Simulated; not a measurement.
Computed results, one entry a study.

```
! title: BiClO (P4/nmm): from the cell to its phonons
! method: DFT PBEsol, scalar-relativistic, plane waves, PAW; PAW set soft_1
! program: unnamed code
! settings of one run: cutoff 420 eV, 6×6×4 k-mesh, fixed occupations, PAW set soft 1
! cost: 3 runs, 53 s in all on 4 threads of Arm Neoverse V1, shared host (the runs of this entry)
! notes: Spin-orbit coupling is left out, which can matter for the heavy elements here. The PAW files were made for PBE and serve the other functionals too. These are harmonic frequencies at zero temperature: anharmonic shifts, linewidths and thermal expansion are left out.
! space group after relaxation (within 0.01 Å): P4/nmm
! volume per atom: 18.5 Å³
! gap on the k-mesh: 2.58 eV
! highest optical mode at the zone centre (no LO-TO term): 471 cm⁻¹
! lowest optical zone-centre mode: 70.5 cm⁻¹
! imaginary modes at Γ (the only wavevector solved): none
CELL_PARAMETERS angstrom
3.87921 0.00000 0.00000
0.00000 3.87921 0.00000
0.00000 0.00000 7.36718
ATOMIC_POSITIONS crystal
Bi 0.50000 0.00000 0.32878
Bi 0.00000 0.50000 0.67122
Cl 0.00000 0.50000 0.14964
Cl 0.50000 0.00000 0.85036
O 0.00000 0.00000 0.50000
O 0.50000 0.50000 0.50000
```

[Logs are printed without paths, hosts, clocks, repeated set-up lines and the standing remarks that a program may print on its own settings, such as how far it seeks lower states.]

[Hosts, paths, dates, database ids (printed as entryN), source tags and the programs' standing remarks are cut or masked in the printed files.]
